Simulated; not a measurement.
# Quasi-harmonic thermodynamics of BP (F-43m), part 3 of 3

Wanted: α(T), C_P(T) and B(T) of BP in the quasi-harmonic approximation.

Experimental results on record:
- volume expansion coefficient 9.6 1e-6/K near room temperature (given in “Thermal expansion coefficients of high thermal conducting BAs and BP materials (three times its linear coefficient)”, 2019, arxiv:1906.04101)

DFT LDA, scalar-relativistic, plane waves, PAW.

So far, principal linear expansion coefficients at 298 K (× 1e-6/K): step 5 (the quasi-harmonic study, cutoff 487.2 eV, k-mesh 12×12×12) 2.44; step 6 (k-mesh 8×8×8, q-mesh 4×4×4) 2.87. The relaxed cell has a = 4.490 Å (conventional setting).

**8. Phonons on strained cells, cutoff 320 eV, q-mesh 4×4×4**

The study relaxes the crystal at several strains, solves the phonons on some of them and minimises the free energy at each temperature (static energy, vibrations, the electrons in a metal, and PV under a set pressure); the q-mesh sets how far the force constants reach.

File input.yaml:

```yaml
crystal:
  lattice:
    - [0.0, 2.2451859527, 2.2451859527]
    - [2.2451859527, 0.0, 2.2451859527]
    - [2.2451859527, 2.2451859527, 0.0]
  atoms:
    - { symbol: B, position: [0.0, 0.0, 0.0] }
    - { symbol: P, position: [0.25, 0.25, 0.25] }
kpoints:
  mp_grid: { grid: [12, 12, 12] }
hamiltonian:
  xc: lda
scf:
  occupations: { method: fixed }
output:
  eigenvalues: true
basis:
  ecutwfc: 320.0
phonons:
  method: dfpt
  qmesh: [4, 4, 4]
  temperatures: { t_max: 800.0, t_step: 50 }
  thermal_expansion: {}
```

Started as:

```console
> dft run input.yaml --threads 4 --pin off --max-ram 8192MiB --backend cpu --events-out ev --progress --plain --runs-dir out
```

Numbers of over 12 decimals in the logs are rounded to 6 here.

What it wrote:

```text
[...]
Warning: basis.ecutrho_ratio = 4 (ecutrho = 1280 eV) is below the records' recommended 1680 eV
[...]
Crystal: 2 atoms, lattice volume = 22.635 Å³
Basis set: ecut = 320 eV, 283 PW (Γ), exchange–correlation on 40×40×40 points (8 copies of the dense FFT grid, shifted against one another)
[...]
800.00    3.19283    3.19283    3.19283    23.0150 |    5.73    5.73    5.73   17.19 |   14.28 |    46.171    45.631 |   164.89   166.84
[...]
vibrations' free energy: its fit passes through its cells
  the electrons' free energy at temperature is not in it: every band gap is over 0.83 eV
  free energies summed between the sampled wave vectors
[...]
band gaps on the cells' k-points are 1.102 to 1.189 eV
[key lines of the parts left out:]
SCF converged after 8 iterations
Free energy (F): -876.579576 eV
Fermi energy:    9.500117 eV
P = ⅓ Tr σ = -0.0062 GPa (-0.062 kbar)
```

Wall time 3.2 min (4 threads of Arm Neoverse V1, shared host); peak memory 0.9 GiB; 12 min of CPU time.

Strained cells of the study; zero-point energy where phonons were solved; the pressures are stresses at a fixed cutoff and can carry an offset from the finite basis. Expansion cells, by row:

```csv
cell,|a| (Å),|b| (Å),|c| (Å),V (Å³/atom),E - E_lowest (meV/atom),"pressure, compression positive (GPa)",gap (eV),zero-point energy (meV/atom)
1,3.175,3.175,3.175,11.32,0,-2.531,1.139,-
2,3.201,3.201,3.201,11.59,3.356,-6.472,1.176,-
3,3.15,3.15,3.15,11.05,3.429,1.808,1.11,-
4,3.175,3.175,3.175,11.32,0.022,-2.554,1.139,102.6
5,3.191,3.191,3.191,11.49,1.382,-5.066,1.166,101
6,3.183,3.183,3.183,11.41,0.248,-3.848,1.157,101.8
7,3.2,3.2,3.2,11.58,3.375,-6.358,1.175,100.2
8,3.144,3.144,3.144,10.99,5.637,2.925,1.102,-
9,3.159,3.159,3.159,11.15,1.112,0.129,1.121,-
10,3.212,3.212,3.212,11.72,7.123,-8.116,1.189,-
```

Changing the k-mesh (8×8×8 → 12×12×12) and the cutoff (487.2 → 320 eV) takes the volume expansion at 298 K from 8.62 to 8.81 × 10⁻⁶/K and B_T from 171 to 171 GPa.

**9. The quasi-harmonic study, cutoff 487.2 eV, k-mesh 12×12×12 (run 2)**

Thermal expansion follows from how the free energy of the vibrations (and of the electrons in a metal) changes with strain, so the program makes strained cells, their phonons and a fit in one run.

input.yaml, the sections that differ from step 8:

```yaml
crystal:
  lattice:
    - [0.0, 2.2452187559, 2.2452187559]
    - [2.2452187559, 0.0, 2.2452187559]
    - [2.2452187559, 2.2452187559, 0.0]
  atoms:
    - { symbol: B, position: [0.0, 0.0, 0.0] }
    - { symbol: P, position: [0.25, 0.25, 0.25] }
phonons:
  method: fd
  qmesh: [4, 4, 4]
  temperatures: { t_max: 800.0, t_step: 50 }
  thermal_expansion: {}
# kpoints, hamiltonian, scf, output: as in step 8
# basis: removed
```

What it wrote:

```text
[...]
Crystal: 2 atoms, lattice volume = 22.636 Å³
Basis set: ecut = 487.2 eV, 537 PW (Γ)
Bands: 8, of which v1, the nominal top of the filled ones, is band 4 counted from 1 (3 counted from 0)
Symmetry: 24 space group operations
[...]
k-points: 72 of 1728 (time reversal used)
[...]
800.00    3.19256    3.19256    3.19256    23.0093 |    5.60    5.60    5.60   16.80 |   13.98 |    46.127    45.610 |   165.52   167.39
[...]
vibrations' free energy: its fit passes through its cells
  the electrons' free energy at temperature is not in it: every band gap is over 0.83 eV
  free energies summed between the sampled wave vectors
[...]
band gaps on the cells' k-points are 1.107 to 1.187 eV
[key lines of the parts left out:]
SCF converged after 8 iterations
Free energy (F): -876.640141 eV
Fermi energy:    9.488725 eV
P = ⅓ Tr σ = -0.0115 GPa (-0.115 kbar)
```

The job ended after 16 min (4 threads; peak memory 0.96 GiB; 65 min of CPU time).

Changing the cutoff (320 → 487.2 eV) and the phonon method (dfpt → fd) takes the volume expansion at 298 K from 8.81 to 8.63 × 10⁻⁶/K and B_T from 171 to 171 GPa.

**10. Comparing the runs**

Times are for 4 threads of Arm Neoverse V1, shared host. The runs compared:

```csv
no.,functional,cutoff (eV),k-mesh,q-mesh,method,pressure (GPa),volume expansion coefficient at 298 K (1e-6/K),C_P at 298 K (J/mol-atom/K),isothermal bulk modulus at 298 K (GPa),time,memory (GiB)
1,lda,487.2,12×12×12,2×2×2,dfpt,0,7.316,14.51,171.2,63 s,0.68
2,lda,487.2,8×8×8,4×4×4,dfpt,0,8.622,14.54,171.2,1.8 min,0.68
3,lda,320,12×12×12,4×4×4,dfpt,0,8.808,14.56,171.1,3.2 min,0.90
4,lda,487.2,12×12×12,4×4×4,fd,0,8.635,14.54,171.1,16 min,0.96
```

The runs together, line volume. Expansion coefficient, volume against temperature; values in 1e-6/K:

```csv
temperature (K),"lda, 487.2, 12×12×12, 2×2×2, dfpt, 0","lda, 487.2, 8×8×8, 4×4×4, dfpt, 0","lda, 320, 12×12×12, 4×4×4, dfpt, 0","lda, 487.2, 12×12×12, 4×4×4, fd, 0"
0,0,0,0,0
50,0.05,0.11,0.11,0.11
100,0.47,0.85,0.87,0.85
150,1.65,2.38,2.43,2.39
200,3.48,4.48,4.58,4.49
250,5.5,6.69,6.84,6.7
298,7.32,8.62,8.81,8.63
300,7.38,8.69,8.88,8.7
350,8.98,10.4,10.6,10.4
400,10.3,11.8,12,11.8
450,11.4,12.9,13.1,12.9
500,12.2,13.8,14.1,13.8
550,13.0,14.5,14.8,14.5
600,13.6,15.1,15.4,15.1
650,14.1,15.6,16.0,15.7
700,14.5,16.1,16.4,16.1
750,14.8,16.4,16.8,16.5
800,15.2,16.8,17.2,16.8
```

The runs together, line C_P. Table of heat capacity, C_P by temperature; values in J/mol-atom/K:

```csv
temperature (K),"lda, 487.2, 12×12×12, 2×2×2, dfpt, 0","lda, 487.2, 8×8×8, 4×4×4, dfpt, 0","lda, 320, 12×12×12, 4×4×4, dfpt, 0","lda, 487.2, 12×12×12, 4×4×4, fd, 0"
0,0,0,0,0
50,0.591,0.387,0.385,0.386
100,3.37,2.95,2.94,2.95
150,6.54,6.25,6.26,6.25
200,9.57,9.44,9.45,9.44
250,12.3,12.3,12.3,12.3
298,14.5,14.5,14.6,14.5
300,14.6,14.6,14.6,14.6
350,16.4,16.5,16.5,16.5
400,17.9,18.0,18.0,18.0
450,19.1,19.2,19.2,19.2
500,20.0,20.1,20.1,20.1
550,20.8,20.9,20.9,20.9
600,21.4,21.5,21.5,21.5
650,21.9,22.0,22.0,22.0
700,22.3,22.4,22.4,22.4
750,22.7,22.8,22.8,22.8
800,23.0,23.1,23.1,23.1
```

**11. Results**

```json
{"settings of these figures": "LDA, 487.2 eV, k 12×12×12, q 4×4×4", "volume expansion coefficient at 298 K": "8.635 1e-6/K", "C_P at 298 K": "14.54 J/mol-atom/K", "entropy at 298 K": "9.890 J/mol-atom/K", "isothermal bulk modulus at 298 K": "171.1 GPa", "Grüneisen parameter at 298 K": "0.7006", "volume at 298 K": "11.42 Å³/atom", "principal linear expansion coefficients at 298 K": "2.878, 2.878, 2.878 1e-6/K"}
```

What this shows: Near room temperature BP expands by 8.63 × 10⁻⁶/K in volume by LDA, with C_P = 14.5 J/(mol K) per mole of atoms and B_T = 171 GPa. C_P at room temperature is 58 % of the classical 3R an atom, so the stiffest modes are still partly frozen out. A measured volume expansion coefficient near room temperature is 9.6 1e-6/K (arxiv:1906.04101); the calculated 8.63 1e-6/K differs by -10 %. The expansion still moved strongly between the settings tried, so its convergence is not shown. Changing the q-mesh, k-mesh, cutoff and phonon method moves the volume expansion at 298 K between 7.32 and 8.81 × 10⁻⁶/K, while the CPU time spans a factor of 17. The interpolation has no quadrupole term, so branches near the zone centre are less sure, since this crystal has sites that are not centres of inversion. The PAW files were made for PBE and are used here under another functional, for which the program regenerates the frozen cores.

[Logs are printed without paths, hosts, clocks, repeated set-up lines and the standing remarks that a program may print on its own settings, such as how far it seeks lower states.]

[Hosts, paths, dates, database ids (printed as entryN), source tags and the programs' standing remarks are cut or masked in the printed files.]

[A step with changed settings may run another functional than the one named; its input shows which.]

[Pressures of single members of a volume series are the stress at the run's cutoff; with an incomplete basis they can lie off −dE/dV of the same runs, and they are not shown converged.]
